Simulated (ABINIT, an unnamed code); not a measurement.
# SrGaSiH (P3m1): G0W0 on several meshes in ABINIT, part 2 of 2

Aim: the GW shift of SrGaSiH (P3m1) against the k mesh.

ABINIT 10.8.3; LDA and many-body steps on it, plane waves. Known limits of the many-body steps: not at the basis limit; mesh may overstate the screening; no spin-orbit coupling; coarse k mesh.

So far. Step 4 (3×3×2): The gap on the mesh goes from 0.67 eV to 1.30 eV, a correction of +0.63 eV. Step 5 (Empty states on the mesh, 3×3×4 mesh, 74 bands): On this mesh the gap is 0.667 eV.

## Step 7: 3×3×4

This step: G0W0 on LDA, plane waves, norm-conserving pseudopotentials.

run.abi

```
acell 3*1.0 Angstrom
rprim 
  4.188100000006 -0.000000000001 0.000000000000
  -2.094050000002 3.627000993595 0.000000000000
  0.000000000000 0.000000000000 5.002500000000
ntypat 4
znucl 38 31 14 1
natom 4
typat 1 2 3 4
xred 
  0.000000000000 0.000000000000 0.000000000000
  0.666666666667 0.333333333333 0.549400000000
  0.333333333333 0.666666666667 0.444400000000
  0.666666666667 0.333333333333 0.903100000000
pp_dirpath "pseudos"
pseudos "Sr.upf, Ga.upf, Si.upf, H.upf"
ecut 45
ngkpt 3 3 4
nshiftk 1
shiftk 0 0 0
kptopt 1
chksymbreak 0
istwfk *1
occopt 1
irdwfk 1
optdriver 4
nband 68
gwcalctyp 0
ecutsigx 45
symsigma 1
nkptgw 3
kptgw 
  0.0000000000 0.0000000000 0.5000000000
  0.3333333333 0.3333333333 0.0000000000
  0.0000000000 0.0000000000 0.0000000000
bdgw 
  16 21
  17 20
  17 21
ecuteps 4.2
irdscr 1
ppmodel 1
indata_prefix "in"
outdata_prefix "out"
tmpdata_prefix "tmp"
```

The run is started by

```
OMP_NUM_THREADS=1 mpirun -n 4 abinit run.abi > log
```

Numbers of over 12 decimals in the logs are rounded to 6 here.

Log:

```text
.Version 10.8.3 of ABINIT. v10.8.2 released Aug 2026.

 Symmetries : space group P3 m 1 (#156); Bravais hP (primitive hexag.)
[... echo of the input left out ...]
== DATASET  1 ==================================================================
-   mpi_nproc: 4, omp_nthreads: 1 (-1 if OMP is not activated)

--- !DatasetInfo
iteration_state: {dtset: 1, }
dimensions: {natom: 4, nkpt: 10, mband: 68, nsppol: 1, nspinor: 1, nspden: 1, mpw: 7431, }
cutoff_energies: {ecut:  45.0, pawecutdg:  -1.0, }
electrons: {nelect:   3.60000000E+01, charge:   0.00000000E+00, occopt:   1.00000000E+00, tsmear:   1.00000000E-02, }

 SIGMA: Calculation of the GW corrections

 Based on a program developped by R.W. Godby, V. Olevano, G. Onida, and L. Reining.
 Incorporated in ABINIT by V. Olevano, G.-M. Rignanese, and M. Torrent.
.Using double precision arithmetic ; gwpc =  8

[... cell and pseudopotentials left out ...]
--------------------------------------------------------------------------------

 ==== K-mesh for the wavefunctions ====
 Number of points in the irreducible wedge :    10
[... list of points left out ...]
 Together with  6 symmetry operations and time-reversal symmetry
 yields    36 points in the full Brillouin Zone.

 ==== Q-mesh for screening function ====
 Number of points in the irreducible wedge :    10
[... list of points left out ...]
 Together with  6 symmetry operations and time-reversal symmetry
 yields    36 points in the full Brillouin Zone.

 vcoul_init : cutoff-mode = AUXILIARY_FUNCTION
 q-points for optical limit:   1
     1)      0.000010    0.000020    0.000030
 setmesh: FFT mesh size selected  =    45x   45x   60
          total number of points  =       121500

 Number of electrons calculated from density =   36.0000; Expected =   36.0000
[...]
number of plane-waves for wavefunctions          7415
 number of bands                                    68
 number of q-points in IBZ                          10
 number of frequencies                               2
 number of real frequencies                          1
 number of imag frequencies                          1

 matrix elements of self-energy operator (all in [eV])

 Perturbative Calculation

--- !SelfEnergy_ee
iteration_state: {dtset: 1, }
kpoint     : [   0.000,    0.000,    0.500, ]
spin       : 1
KS_gap     :    0.880
QP_gap     :    1.769
Delta_QP_KS:    0.889
data: !SigmaeeData |
     Band     E0 <VxcDFT>   SigX SigC(E0)      Z dSigC/dE  Sig(E)    E-E0       E
       16   5.890 -11.717 -12.995   1.290   0.777  -0.286 -11.708   0.009   5.899
       17   5.890 -11.717 -12.995   1.290   0.777  -0.286 -11.708   0.009   5.899
       18   6.154 -10.799 -11.767   0.854   0.778  -0.285 -10.887  -0.089   6.065
[...]
--- !SelfEnergy_ee
iteration_state: {dtset: 1, }
kpoint     : [   0.333,    0.333,    0.000, ]
spin       : 1
KS_gap     :    1.565
QP_gap     :    2.233
Delta_QP_KS:    0.667
data: !SigmaeeData |
     Band     E0 <VxcDFT>   SigX SigC(E0)      Z dSigC/dE  Sig(E)    E-E0       E
[...]
--- !SelfEnergy_ee
iteration_state: {dtset: 1, }
kpoint     : [   0.000,    0.000,    0.000, ]
spin       : 1
KS_gap     :    1.462
QP_gap     :    2.063
Delta_QP_KS:    0.600
data: !SigmaeeData |
     Band     E0 <VxcDFT>   SigX SigC(E0)      Z dSigC/dE  Sig(E)    E-E0       E
[...]
20   9.244 -10.670  -6.003  -3.899   0.778  -0.285 -10.073   0.597   9.841
       21   9.244 -10.670  -6.003  -3.899   0.778  -0.285 -10.073   0.597   9.841

== END DATASET(S) ==============================================================
================================================================================

 -outvars: echo values of variables after computation  --------
           etotal      0.0000000000E+00
            nband          68
             nkpt          10
          spgroup         156
 [... the other variables as echoed above ...]

 Calculation completed.
```

Numbers from this step:

- G0W0 gap on the points computed: 1.367 eV
- starting gap on the mesh: 0.6675 eV
- k of the valence top: 0, 0, 0.5
- k of the conduction bottom: 0.3333, 0.3333, 0
- Z at the valence top: 0.778
- Z at the conduction bottom: 0.797
- least direct G0W0 gap on the computed points: 1.769 eV

Against G0W0 in ABINIT (3×3×2 mesh, 68 bands, screening to 114.3 eV, Godby-Needs plasmon pole), the gap moves by +0.068 eV.

## Step 8: Side by side

| run | mesh | bands | screening cutoff (eV) | DFT gap (eV) | gap on the mesh (eV) | direct (eV) | ε∞ used |
| --- | --- | --- | --- | --- | --- | --- | --- |
| 3×3×2 | 3×3×2 | 68 | 114.3 | 0.667 | 1.299 | 1.731 | 41.36 |
| 3×3×4 | 3×3×4 | 68 | 114.3 | 0.667 | 1.367 | 1.769 | 34.27 |

## Step 9: Summary of results

```
3×3×2        : 1.299 eV
3×3×4        : 1.367 eV
known limits : not at the basis limit; mesh may overstate the screening; no spin-orbit coupling; coarse k mesh
```

In words: 3×3×4: +0.068 eV against 3×3×2. Bands and cutoff are finite, so the gap is not at the basis limit. The miss can reach some tenths of an eV and take either sign; the mesh is an error of its own. In the G0W0 runs levels were corrected at 3 k points alone, so a gap called «on the mesh» is the least over those, and an edge elsewhere would be missed. A denser mesh or path gives a starting gap of 0.32 eV: the GW mesh misses a band edge, so its gaps are not the fundamental one. The 3×3×2 mesh is coarse for this cell, which bears on the long-range parts of exchange and screening. The RPA ε∞ on this mesh reaches over 25; with a narrow direct gap a coarse mesh can overstate it, and the correction is then too small. The many-body steps are scalar-relativistic: spin-orbit coupling is not in them.

[Paths, hosts, dates, memory and timing lines, banners, echoed tables and standing remarks are left out of the program output.]

[Logs are printed without paths, hosts, clocks, repeated set-up lines and the standing remarks that a program may print on its own settings, such as how far it seeks lower states.]

[Runs of the session that timed out or met a known fault of the program may be left out.]

[Hosts, paths, dates, database ids (printed as entryN), source tags and the programs' standing remarks are cut or masked in the printed files.]

[G0W0 gaps are taken among the corrected bands and points alone; a level outside them can change the order at an edge.]

[Where the unnamed code stands beside ABINIT at settings called matched, ABINIT's density can come from a denser mesh and the files from another edition; pairs whose starting gaps differed by over 0.03 eV were left out, so agreement reads better than it is.]
